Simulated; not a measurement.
## What TiPd (Pm-3m) distorts into

Which phase does TiPd (Pm-3m) fall into along its unstable mode, and how much energy does it gain?

Calculated with an electronic-structure code; DFT PBEsol, scalar-relativistic, plane waves, PAW; PAW set soft_1.

## (1) The structure

Symmetry: Pm-3m, No. 221, cubic system. Conventional cell: a = 3.132 Å, b = 3.132 Å, c = 3.132 Å, α = 90.00°, β = 90.00°, γ = 90.00°. Nearest to Ti lie 8 Pd at 2.71 Å. Nearest to Pd lie 8 Ti at 2.71 Å. Farther neighbours are not listed.

## (2) Response at finite wavevector

The cell comes from relaxations at this level that are not shown. Stability and thermal properties need the whole zone. Linear response on a 4×4×4 q mesh gives force constants as far as a supercell of that size would.

Contents of input.yaml:

```yaml
crystal:
  lattice:
    - [3.1319259469, 0.0, 0.0]
    - [0.0, 3.1319259469, 0.0]
    - [0.0, 0.0, 3.1319259469]
  atoms:
    - { symbol: Ti, position: [0.5, 0.5, 0.5] }
    - { symbol: Pd, position: [0.0, 0.0, 0.0] }
kpoints:
  mp_grid: { grid: [16, 16, 16] }
hamiltonian:
  xc: pbesol
  pseudopotentials: { kind: paw, paw: { folder: soft_1 }, xc_functional: pbe }
scf:
  occupations: { method: methfessel_paxton, width: 0.2 }
output:
  eigenvalues: true
phonons:
  method: dfpt
  qmesh: [4, 4, 4]
  temperatures: { t_max: 1000, t_step: 50 }
  qpath:
    path:
      - [[0.0, 0.0, 0.0], [0.0, 0.5, 0.0], [0.5, 0.5, 0.0], [0.0, 0.0, 0.0], [0.5, 0.5, 0.5], [0.0, 0.5, 0.0]]
      - [[0.5, 0.5, 0.5], [0.5, 0.5, 0.0]]
    npoints: 10
```

Launch:

```bash
> dft run input.yaml --threads 4 --pin off --max-ram 10240MiB --backend cpu --events-out ev --progress --plain --runs-dir out
```

Numbers of over 12 decimals in the logs are rounded to 6 here.

The program printed:

```text
Engine: dft, aarch64-unknown-linux-gnu
Pseudopotentials: kind: paw
Pseudopotential: Ti, paw, valence charge 12, recommended cutoff 420 eV (normal), soft_1/Ti.paw
Pseudopotential: Pd, paw, valence charge 18, recommended cutoff 420 eV (normal), soft_1/Pd.paw
Functional definition: PBEsol
  exchange = pbesol_x
  correlation = pbesol_c
Crystal: 2 atoms, lattice volume = 30.721 Å³
Basis set: ecut = 420 eV, 619 PW (Γ), exchange–correlation on 48×48×48 points (8 copies of the dense FFT grid, shifted against one another)
Bands: 19, of which v1, the nominal top of the filled ones, is band 15 counted from 1 (14 counted from 0)
Symmetry: 48 space group operations
k-points: 165 of 4096
Non-local potential: Ti, projectors of the file, l = 0: 3, l = 1: 2, l = 2: 3, l = 3: 1
Non-local potential: Pd, projectors of the file, l = 0: 2, l = 1: 2, l = 2: 2, l = 3: 1
PAW form: soft (Blöchl's): semilocal exchange-correlation on the pseudo side does not see the compensation charge
PAW frozen core: Ti, regenerated for the run's functional, and the local potential with it (the file was generated under x = pbe(κ = 0.804, μ = 0.219515), c = pbe(β = 0.066725))
PAW frozen core: Pd, regenerated for the run's functional, and the local potential with it (the file was generated under x = pbe(κ = 0.804, μ = 0.219515), c = pbe(β = 0.066725))
PAW one-centre angular grid: Ti, 590 points (default); XC on 64 Gauss nodes
PAW one-centre angular grid: Pd, 590 points (default); XC on 64 Gauss nodes
Initial density: superposition of atomic densities (chi_scale 0.1, normalization cell, long waves kept (reshape's long-wave potential 0.00 eV rms))
Initial wavefunctions: pseudopotential atomic-orbital guess
Functional: x = pbesol(κ = 0.804, μ = 0.123457), c = pbesol(β = 0.046)
SCF iter   1: F=—  HF=-9396.319330 eV  |F-HF|=—  |Δ(HF+E_count)|=         —  Δρ=6.30e-1  dr2=2.03e2  ethr=3.10e-3  ⟨swp⟩=5.0  Hψ=27094  notcnv=0
automatic band count: the SCF goes on with 23 bands, as 19 were too few: they end inside the smearing window of the response
preconditioner: auto → none  [metal: Δε(μ)=0.005 eV  Ē_g=7.869 eV  σ=0.200 eV  W_gap=0.02  n_scr=6 (ndim 8)  ℏωp=25.1 eV  f_vac=0.000  D(μ)=5.75/eV (n_scr^D=92)  sad-step TF]
SCF iter   2: F=—  HF=-9389.835323 eV  |F-HF|=—  |Δ(HF+E_count)|=    6.48e0  S|Δr|=    0.00e0  Δρ=5.09e-1  dr2=1.36e2  ethr=3.10e-3  ⟨swp⟩=2.0  Hψ=8390  notcnv=0  defer=194
SCF iter   3: F=—  HF=-9381.666166 eV  |F-HF|=—  |Δ(HF+E_count)|=    8.17e0  S|Δr|=    0.00e0  Δρ=6.41e-2  dr2=6.32e-1  ethr=3.10e-3  ⟨swp⟩=3.4  Hψ=8307  notcnv=0  defer=192
SCF iter   4: F=—  HF=-9381.601742 eV  |F-HF|=—  |Δ(HF+E_count)|=   6.44e-2  S|Δr|=    0.00e0  Δρ=2.71e-2  dr2=2.92e-1  ethr=2.11e-3  ⟨swp⟩=3.0  Hψ=8499  notcnv=0  defer=225
SCF iter   5: F=—  HF=-9381.570008 eV  |F-HF|=—  |Δ(HF+E_count)|=   3.17e-2  S|Δr|=    0.00e0  Δρ=7.72e-3  dr2=3.26e-2  ethr=9.75e-4  ⟨swp⟩=2.0  Hψ=4232  notcnv=0  defer=225
SCF iter   6: F=—  HF=-9381.567053 eV  |F-HF|=—  |Δ(HF+E_count)|=   2.96e-3  S|Δr|=    0.00e0  Δρ=5.08e-3  dr2=1.18e-2  ethr=1.09e-4  ⟨swp⟩=1.1  Hψ=3658  notcnv=0  defer=225
SCF iter   7: F=—  HF=-9381.565683 eV  |F-HF|=—  |Δ(HF+E_count)|=   1.37e-3  S|Δr|=    0.00e0  Δρ=9.58e-4  dr2=4.93e-4  ethr=3.92e-5  ⟨swp⟩=1.0  Hψ=3638  notcnv=0  defer=225
SCF iter   8: F=—  HF=-9381.565625 eV  |F-HF|=—  |Δ(HF+E_count)|=   5.83e-5  S|Δr|=    0.00e0  Δρ=1.67e-4  dr2=1.44e-5  ethr=1.64e-6  ⟨swp⟩=1.3  Hψ=3937  notcnv=0  defer=224
SCF iter   9: F=—  HF=-9381.565628 eV  |F-HF|=—  |Δ(HF+E_count)|=   3.58e-6  S|Δr|=    0.00e0  Δρ=3.80e-5  dr2=7.53e-7  ethr=4.80e-8  ⟨swp⟩=1.2  Hψ=3631  notcnv=0  defer=224
SCF iter  10: F=—  HF=-9381.565627 eV  |F-HF|=—  |Δ(HF+E_count)|=   1.34e-6  S|Δr|=    0.00e0  Δρ=3.39e-7  dr2=4.21e-11  ethr=2.51e-9  ⟨swp⟩=1.5  Hψ=3769  notcnv=0  defer=224
SCF iter  11: F=—  HF=-9381.565627 eV  |F-HF|=—  |Δ(HF+E_count)|=   1.07e-9  S|Δr|=    0.00e0  Δρ=2.84e-7  dr2=3.50e-11  ethr=1.00e-12  ⟨swp⟩=10.7  Hψ=18865  notcnv=0
SCF iter  12: F=-9381.565627 eV  HF=-9381.565627 eV  |F-HF|=1.82e-12  |Δ(HF+E_count)|=  1.82e-12  S|Δr|=    0.00e0  Δρ=9.89e-8  dr2=4.42e-12  ethr=1.00e-12  ⟨swp⟩=3.1  Hψ=12396  notcnv=0
SCF 1 converged in 12 iterations: F = -9381.565627 eV  dr2 = 4.42e-12
  greatest PAW one-centre occupation: 0.999 electrons in one spin orbital (limit 2), on the Pd atom at site 1 (counted from 0), in its partial waves of l = 0
Initial density: read from a saved state, or passed on in memory by an earlier SCF of this step, an earlier step, the calling program or the single point that the run made first
iter 1 solved again at ethr=9.75e-9 eV; its pass at ethr=3.10e-3 eV (dr2=2.93e-6 eV) is discarded
SCF iter   1: F=—  HF=-9381.565627 eV  |F-HF|=—  |Δ(HF+E_count)|=         —  Δρ=2.60e-7  dr2=3.15e-11  ethr=9.75e-9  ⟨swp⟩=2.8  Hψ=21142  notcnv=0
eigensolver tolerance schedule: the retry pair's looser diagonalisation over-reported the residual by 92755.55 of it (diagonalisation noise at 0.41 of the residual, at the tolerance the schedule requests for it); recorded, not acted on — ethr = c·dr2/N_el stays at c = 1.0e-1
preconditioner: auto → none  [metal: Δε(μ)=0.014 eV  Ē_g=4.765 eV  σ=0.200 eV  W_gap=0.06  n_scr=6 (ndim 8)  ℏωp=25.1 eV  f_vac=0.000  D(μ)=3.19/eV (n_scr^D=32)]
SCF iter   2: F=-9381.565627 eV  HF=-9381.565627 eV  |F-HF|=5.46e-12  |Δ(HF+E_count)|=   2.97e-9  S|Δr|=    0.00e0  Δρ=1.13e-7  dr2=4.61e-12  ethr=1.00e-12  ⟨swp⟩=1.7  Hψ=9967  notcnv=0
SCF 2 converged in 2 iterations: F = -9381.565627 eV  dr2 = 4.61e-12
phonons: the bands overlap, so this run is a metal and interpolates without the dipole-dipole term. If the crystal is really an insulator or semiconductor, its LO-TO splitting is missing
NSCF: frozen V_eff on 165 k-points
WARN: eigensolver did not converge in 8 slots of this pass, the one above among them; of largest residual over every band (k=82): 1 band(s) unlocked (lowest unlocked band 22, counted from 0; max residual 6.38e-5 eV among the unlocked bands, 6.38e-5 eV over every band); of lowest unlocked band (k=1): band 22
NSCF: frozen V_eff on 405 k-points
DFPT response loops at q = (0, 0, 0) (fractional): preconditioner auto → Kerker (q_TF=auto, 2.718 Å⁻¹) (partly filled bands, converged f_vac=0.000); β = 1.00, the filter's whole step (`scf.mixing.beta` (0.50) is not read by the response loops under this deck's `scf.mixing.preconditioner`; to damp them name `kerker` or `kerker_dos`, under which they read `scf.mixing.beta`, and type it under 1.00, their step now; both keys bind the ground state too); Broyden in place of MSR1
NSCF: frozen V_eff on 2592 k-points
DFPT response loops at q = (0, 0, 0.25) (fractional): mixed as the last ones told, above
NSCF: frozen V_eff on 1458 k-points
DFPT response loops at q = (0, 0, -0.5) (fractional): mixed as the last ones told, above
NSCF: frozen V_eff on 4608 k-points
DFPT response loops at q = (0, 0.25, 0.25) (fractional): mixed as the last ones told, above
NSCF: frozen V_eff on 2592 k-points
DFPT response loops at q = (0, 0.25, -0.5) (fractional): mixed as the last ones told, above
NSCF: frozen V_eff on 1458 k-points
DFPT response loops at q = (0, -0.5, -0.5) (fractional): mixed as the last ones told, above
NSCF: frozen V_eff on 4352 k-points
DFPT response loops at q = (0.25, 0.25, 0.25) (fractional): mixed as the last ones told, above
NSCF: frozen V_eff on 4608 k-points
DFPT response loops at q = (0.25, 0.25, -0.5) (fractional): mixed as the last ones told, above
NSCF: frozen V_eff on 2592 k-points
DFPT response loops at q = (0.25, -0.5, -0.5) (fractional): mixed as the last ones told, above
NSCF: frozen V_eff on 810 k-points
DFPT response loops at q = (-0.5, -0.5, -0.5) (fractional): mixed as the last ones told, above
SCF converged after 12 iterations
Stability not checked: this state was not tested for a lower state beside it, because cold or Methfessel-Paxton smearing, or corrected tetrahedra, fill the levels in a way that the test cannot read (fill_not_monotonic; see scf.lower_state_search)
Free energy (F): -9381.565627 eV
Harris-Foulkes:  -9381.565627 eV  (|F-HF|=1.82e-12)
Internal energy: -9381.564224 eV  (E = F + TS)
E sigma→0 (E₀):  -9381.565276 eV
Entropy (-TS):   -0.001403 eV (-0.702 meV/atom)
Fermi energy:    17.646558 eV
--- Per-component energies (eV) ---
  E_band       = -310.273111
  E_kinetic    = 729.711608
  E_local      = -2806.277341  (includes V_loc(G=0)·N_el)
  E_nonlocal   = 431.558650
  E_hartree    = 1127.213048
  E_xc         = -254.281186
  E_vxc        = -321.510617  (∫ρ·V_xc dr)
  E_paw        = -4760.988704  (= ΣΔE_a)
  E_vpaw       = -598.181569  (= ΣTr[D̂ρ^β])
  E_aug_tail   = 0.000150  (compensation charges beyond the density's cutoff)
  E_ewald      = -3848.942359
  E_core_change = 0.441910  (= ΣΔE_core)
  E_smearing   = -0.001403  (= −TS)
  E_closure    = -0.000000  (closes the sum)
  Σ components = -9381.565627   (vs F -9381.565627, Δ=0.00e0)
--- Band table (eV; the first three rows and the last of 165) ---
  k-point 0: bands = [... 11 lower, 14.4902, 14.4902, 14.4902, 18.1162, 18.1162, 19.9041, 19.9041, 19.9041, ... 4 higher]
  k-point 1: bands = [... 11 lower, 14.4772, 14.4772, 14.5044, 18.0698, 18.1332, 19.7977, 19.7977, 19.8806, ... 4 higher]
  k-point 2: bands = [... 11 lower, 14.4407, 14.4407, 14.5457, 17.9353, 18.1771, 19.5211, 19.5211, 19.8131, ... 4 higher]
  k-point 164: bands = [... 11 lower, 15.7014, 15.7014, 15.8320, 15.8320, 15.8320, 20.1053, 20.1053, 24.6982, ... 4 higher]
--- Phonons (Γ-DFPT): 2 representative perturbations + reference (Σ response iterations 7) ---
  ASR residual: 1.083e-4 → 0.000e0 eV/Å²; symmetrization residual: 5.378e-7 eV/Å²
  ASR residual per site (eV/Å²): 1.55e-5 1.08e-4
  Γ frequencies (cm⁻¹): 0.00 0.00 0.00 175.25 175.25 175.25
--- Phonons (arbitrary-q DFPT): 10 irreducible q on the 4×4×4 mesh ---
  q = [0.0000, 0.0000, 0.0000] (star 1, of the zone-centre solve; hermiticity 2.88e-7, symmetrization 3.75e-12): -0.00 -0.00 0.00 175.25 175.25 175.25
  q = [0.0000, 0.0000, 0.2500] (star 6, 4 solved perturbations in 4032 linear systems a pass and spin channel, the states on 1296 of 4096 k-point pairs; hermiticity 3.79e-7, symmetrization 7.14e-13): 54.46 54.46 70.66 171.48 171.48 181.88
  q = [0.0000, 0.0000, -0.5000] (star 3, 4 solved perturbations in 2268 linear systems a pass and spin channel, the states on 729 of 4096 k-point pairs; hermiticity 1.90e-13, symmetrization 1.16e-12): 78.08 84.52 84.52 166.84 166.84 242.76
  q = [0.0000, 0.2500, 0.2500] (star 12, 4 solved perturbations in 7056 linear systems a pass and spin channel, the states on 2304 of 4096 k-point pairs; hermiticity 4.48e-7, symmetrization 2.37e-13): -67.04 23.81 66.76 160.76 189.73 190.43
  q = [0.0000, 0.2500, -0.5000] (star 12, 6 solved perturbations on 1296 of 4096 k-point pairs; hermiticity 2.48e-7, symmetrization 5.58e-14): -65.66 -44.35 72.14 160.16 199.64 245.20
  q = [0.0000, -0.5000, -0.5000] (star 3, 4 solved perturbations in 2268 linear systems a pass and spin channel, the states on 729 of 4096 k-point pairs; hermiticity 8.01e-8, symmetrization 3.75e-13): -84.76 -84.76 42.84 158.08 238.28 238.28
  q = [0.2500, 0.2500, 0.2500] (star 8, 2 solved perturbations on 2176 of 4096 k-point pairs; hermiticity 8.55e-7, symmetrization 5.74e-12): -86.62 -23.33 -23.33 181.48 181.48 192.24
  q = [0.2500, 0.2500, -0.5000] (star 12, 4 solved perturbations in 7056 linear systems a pass and spin channel, the states on 2304 of 4096 k-point pairs; hermiticity 1.55e-7, symmetrization 1.52e-12): -74.14 -52.53 64.31 174.87 184.75 237.42
  q = [0.2500, -0.5000, -0.5000] (star 6, 4 solved perturbations in 4032 linear systems a pass and spin channel, the states on 1296 of 4096 k-point pairs; hermiticity 4.29e-7, symmetrization 1.77e-13): -45.38 -45.38 45.10 161.14 228.20 228.20
  q = [-0.5000, -0.5000, -0.5000] (star 1, 2 solved perturbations on 405 of 4096 k-point pairs; hermiticity 7.98e-13, symmetrization 7.42e-12): 50.69 50.69 50.69 210.38 210.38 210.38
  sum rule: each row above includes the acoustic sum rule's correction from the zone centre's row sums; it moved no ω² by more than (0.53 cm⁻¹)²
  mesh force constants: q→R imaginary residual 4.00e-18; ASR residual 1.083e-4 → 0.000e0 eV/Å²; symmetrization residual 2.442e-15 eV/Å²
  interpolated dispersion: 62 rows × 6 modes
  density of states and harmonic sums: on the 20×20×20 q-mesh, interpolated from the force constants of a 4×4×4 supercell (no non-analytic term)
  largest difference from the sums on the solved wave vectors: F 3.47e-2 eV, S 4.48e-5 and C_V 1.04e-5 eV/K
  zero-point energy: 0.040899 eV/cell   skipped modes (ω ≤ 0): 410, of them read as no rigid motion or as one in doubt: 407 (1.523e0 modes/cell left out, lowest -89.90 cm⁻¹)   left out of the sums: 2.54e-1 of the cell's modes: C_V's classical limit lies that fraction below 3 k_B per atom; for a crystal, a wire or a layer, F and S can be off by more, and a phonons.interpolated_qmesh denser along its periods is the remedy for the sampling
```

Elapsed: 11 min, on 4 threads of Arm Neoverse V1, shared host; peak memory 3.7 GiB.

Reading the cycles: dr2 is the Hartree energy of the density residual (eV), the measure of convergence; HF is the Harris–Foulkes estimate of the energy, which meets the free energy F at convergence.

Numbers from this step:

```yaml
volume_per_atom: 15.36 Å³
gap_on_the_k_mesh: 0 eV
sum_rule_residual_before_enforcement: 1.08e-4 eV/Å²
lowest_frequency_on_the_path: -89.04 cm⁻¹
point_group: m-3m
highest_frequency_on_the_path_or_at_a_solved_wavevector: 245.6 cm⁻¹
highest_optical_mode_at_the_zone_centre_no_lo_to_term: 175.2 cm⁻¹
lowest_optical_zone_centre_mode: 175.2 cm⁻¹
lowest_mode_on_the_q_mesh_acoustic_modes_at_gamma_apart: -86.62 cm⁻¹
```

Frequencies (cm⁻¹) solved at each irreducible wavevector; negative means imaginary. Frequencies by wavevector, by row:

| q in reciprocal lattice units | star | mode 1 | mode 2 | mode 3 | mode 4 | mode 5 | mode 6 |
| --- | --- | --- | --- | --- | --- | --- | --- |
| 0 0 0 | 1 | 0 | 0 | 0 | 175.2 | 175.2 | 175.2 |
| 0 0 0.25 | 6 | 54.5 | 54.5 | 70.7 | 171.5 | 171.5 | 181.9 |
| 0 0 -0.5 | 3 | 78.1 | 84.5 | 84.5 | 166.8 | 166.8 | 242.8 |
| 0 0.25 0.25 | 12 | -67 | 23.8 | 66.8 | 160.8 | 189.7 | 190.4 |
| 0 0.25 -0.5 | 12 | -65.7 | -44.4 | 72.1 | 160.2 | 199.6 | 245.2 |
| 0 -0.5 -0.5 | 3 | -84.8 | -84.8 | 42.8 | 158.1 | 238.3 | 238.3 |
| 0.25 0.25 0.25 | 8 | -86.6 | -23.3 | -23.3 | 181.5 | 181.5 | 192.2 |
| 0.25 0.25 -0.5 | 12 | -74.1 | -52.5 | 64.3 | 174.9 | 184.8 | 237.4 |
| 0.25 -0.5 -0.5 | 6 | -45.4 | -45.4 | 45.1 | 161.1 | 228.2 | 228.2 |
| -0.5 -0.5 -0.5 | 1 | 50.7 | 50.7 | 50.7 | 210.4 | 210.4 | 210.4 |

Interpolated from a 4×4×4 q mesh. The phonon branches at the labelled points (cm⁻¹):

| point | branch 1 | branch 2 | branch 3 | branch 4 | branch 5 | branch 6 |
| --- | --- | --- | --- | --- | --- | --- |
| Γ | 0 | 0 | 0 | 175 | 175 | 175 |
| halfway | 54 | 54 | 71 | 172 | 172 | 182 |
| X | 78 | 84 | 84 | 167 | 167 | 243 |
| halfway | -66 | -44 | 72 | 160 | 200 | 245 |
| M | -85 | -85 | 43 | 158 | 238 | 238 |
| halfway | -67 | 24 | 67 | 161 | 190 | 190 |
| Γ | 0 | 0 | 0 | 175 | 175 | 175 |
| halfway | -87 | -23 | -23 | 182 | 182 | 192 |
| R | 51 | 51 | 51 | 210 | 210 | 210 |
| halfway | -74 | -52 | 64 | 175 | 185 | 237 |
| X | 78 | 84 | 84 | 167 | 167 | 243 |
| jump to R | 51 | 51 | 51 | 210 | 210 | 210 |
| halfway | -45 | -45 | 45 | 161 | 228 | 228 |
| M | -85 | -85 | 43 | 158 | 238 | 238 |

The phonon branches as a text plot (rows in cm⁻¹):

```
    239 |      ***********                          ******    ***
    225 |            **  **                      ***       ***
    211 |     *     *     ***               *****         *
    197 |    *             ***          ****     **
    183 |   *     **         ***       **          ****    *
    169 |**********           **********            ******  *
    155 |          *********** *    *                        ****
    141 |
    127 |
    113 |
     99 |
     85 |      ****            *                       ***
     71 |   ****** **     *****     ***              ** **
     57 |  ***    *  **  *    * *             *******  *
     43 |              **      *   *       ***  *         *******
     30 | **                 *  **               *    **   *
     16 |**       **             *       **      *
      2 |                         *
    -12 |                        * *
    -26 |                           *   *                   *
    -40 |                       *    ***    *     *  *       *
    -54 |          *       ** **       *           ** *
    -68 |           **    ****             *       ***        *
    -82 |           ******              ***                    **
         Γ      X      M          Γ            R        X|R     M
```

Symmetry leaves 10 wavevectors to solve. The lowest mode among them, the acoustic zeros apart, lies at q = (0.25, 0.25, 0.25) and is imaginary, 86.6i cm⁻¹, so the energy falls along it.

## (3) The mode frozen in, largest atomic shift 0 Å

The mode followed lies at q = (0, -0.5, -0.5) with frequency 84.8i cm⁻¹ and is 2-fold degenerate, one of the unstable modes though not the softest. At small amplitude the distorted cell has space group no. 65 by a symmetry search on the positions. The undistorted cell that holds it gives the zero of energy on the same k mesh.

System of this step: TiPd. It takes space group Pm-3m (No. 221, cubic). The conventional cell has a = 3.132 Å, b = 3.132 Å, c = 3.132 Å, α = 90.00°, β = 90.00°, γ = 90.00°. Nearest to Ti lie 8 Pd at 2.71 Å. Pd has 8 Ti at 2.71 Å nearest. Farther neighbours are not listed.

input.yaml, the sections that differ from step 2:

```yaml
crystal:
  lattice:
    - [-3.1319259469, 0.0, 0.0]
    - [0.0, -3.1319259469, -3.1319259469]
    - [0.0, -3.1319259469, 3.1319259469]
  atoms:
    - { symbol: Ti, position: [0.5, 0.0, 0.5] }
    - { symbol: Ti, position: [0.5, 0.5, 0.0] }
    - { symbol: Pd, position: [1.0, 0.5, 0.5] }
    - { symbol: Pd, position: [1.0, 0.0, 0.0] }
kpoints:
  mp_grid: { grid: [14, 10, 10] }
output:
  forces: true
  stress: true
  eigenvalues: true
# hamiltonian, scf: as in step 2
# phonons: removed
```

The program printed:

```text
[...]
Crystal: 4 atoms, lattice volume = 61.442 Å³
Basis set: ecut = 420 eV, 1195 PW (Γ), exchange–correlation on 48×60×60 points (8 copies of the dense FFT grid, shifted against one another)
Bands: 36, of which v1, the nominal top of the filled ones, is band 30 counted from 1 (29 counted from 0)
Symmetry: 32 space group operations
[...]
k-points: 168 of 1400
[...]
k-point 0: bands = [... 26 lower, 15.6517, 16.9016, 18.1026, 18.1026, 18.1173, 18.1176, 18.5685, 19.9063, ... 8 higher]
  k-point 1: bands = [... 26 lower, 15.4707, 16.7156, 17.9396, 18.0797, 18.1197, 18.1510, 18.5464, 19.7474, ... 8 higher]
  k-point 2: bands = [... 26 lower, 15.0337, 16.1371, 17.7304, 17.9856, 18.1267, 18.2197, 18.4148, 19.3681, ... 8 higher]
  k-point 167: bands = [... 26 lower, 16.9022, 16.9022, 18.1010, 18.1010, 18.1034, 18.1034, 18.5680, 18.5680, ... 8 higher]
[key lines of the parts left out:]
SCF converged after 11 iterations
Free energy (F): -18763.133391 eV
Fermi energy:    17.652793 eV
P = ⅓ Tr σ = -0.0481 GPa (-0.481 kbar)
```

Run time: 7.2 s. Hardware: 4 threads; peak memory 0.58 GiB; 28 s of CPU time.

Numbers from this step:

* pressure: -0.04811 GPa
* energy from the undistorted cell: 0 meV/atom

The run ends at a pressure of -0.05 GPa.

[end of part 1 of 3]

[Logs are printed without paths, hosts, clocks, repeated set-up lines and the standing remarks that a program may print on its own settings, such as how far it seeks lower states.]

[Hosts, paths, dates, database ids (printed as entryN), source tags and the programs' standing remarks are cut or masked in the printed files.]
